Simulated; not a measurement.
## CaO (Lime, Fm-3m): heat capacity C_V against temperature, fitted and tested on a withheld row

System: CaO (Lime, Fm-3m), 1 Ca and 1 O in the cell. Cell as run: a = 3.329, b = 3.329, c = 3.329 Å, angles 60.0, 60.0, 60.0°, 2 atoms. From the study “CaO (Lime, Fm-3m): from the cell to its phonons”.

Method: DFT LDA, scalar-relativistic, plane waves, PAW; PAW set soft_1. Settings shared by all rows: cutoff 420 eV, 8×8×8 k-mesh, 4×4×4 q-mesh, fixed occupations, PAW set soft 1. Without the field, the optical modes at Γ form one degenerate level at 291 cm⁻¹. With the macroscopic field of the longitudinal modes the top of the zone-centre spectrum lies at 569 cm⁻¹, against 291 cm⁻¹ without it. These are harmonic frequencies at zero temperature: anharmonic shifts, linewidths and thermal expansion are left out.

Harmonic thermodynamic functions per atom, from the density of states. Interpolated from a 4×4×4 q mesh.

The table, with one value held back:

| temperature (K) | heat capacity C_V (J/mol-atom/K) |
| --- | --- |
| 0 | 0.00 |
| 50 | 1.35 |
| 100 | 7.57 |
| 200 | 17.04 |
| 300 | 20.82 |
| 400 | 22.48 |
| 500 | 23.32 |
| 600 | 23.79 |
| 700 | ? |
| 800 | 24.28 |
| 900 | 24.42 |
| 1000 | 24.52 |

**Question.** Choose a law, fit it, and give the withheld heat capacity C_V (temperature = 700 K).

**Law.** At high temperature the harmonic heat capacity approaches 3R as C_V = 3R (1 − Θ²/20T² + b/T⁴), a parabola in 1/T², with Θ the second-moment Debye temperature. Only rows above 0.85 × 3R are used. In symbols, C_V = c0 + c1 w + c2 w², w = 10⁴/T², with heat capacity C_V in J/mol-atom/K.

**Fit.** Least squares on 6 rows gives c0 = 24.9396, c1 = -42.8274 and c2 = 55.8432.

```csv
temperature (K),w,computed,fit,computed − fit
400,0.0625,22.48,22.481,-0.001
500,0.04,23.32,23.316,0.004
600,0.027778,23.79,23.793,-0.003
800,0.015625,24.28,24.284,-0.004
900,0.012346,24.42,24.419,0.001
1000,0.01,24.52,24.517,0.003
```

The intercept, 24.94, stands against 3R = 24.94 J/(mol K). From the linear term, Θ = √(−20 × 10⁴ c1 / c0) = 586 K.

**Prediction.** At temperature = 700 K, w = 0.020408, so the law predicts 24.089 J/mol-atom/K. The computed value is 24.09 J/mol-atom/K, within one unit of its last digit of the prediction. The row lies between fitted rows, so this is an interpolation. The miss is of the size of the rounding of the printed values.

Run time: 24 s on 4 threads of Intel Xeon Platinum 8488C (Sapphire Rapids), shared host (DFPT phonons, LDA, CaO, 2 atoms, k-mesh 8×8×8, cutoff 420 eV, q-mesh 4×4×4).

[Logs are printed without paths, hosts, clocks, repeated set-up lines and the standing remarks that a program may print on its own settings, such as how far it seeks lower states.]

[Hosts, paths, dates, database ids (printed as entryN), source tags and the programs' standing remarks are cut or masked in the printed files.]
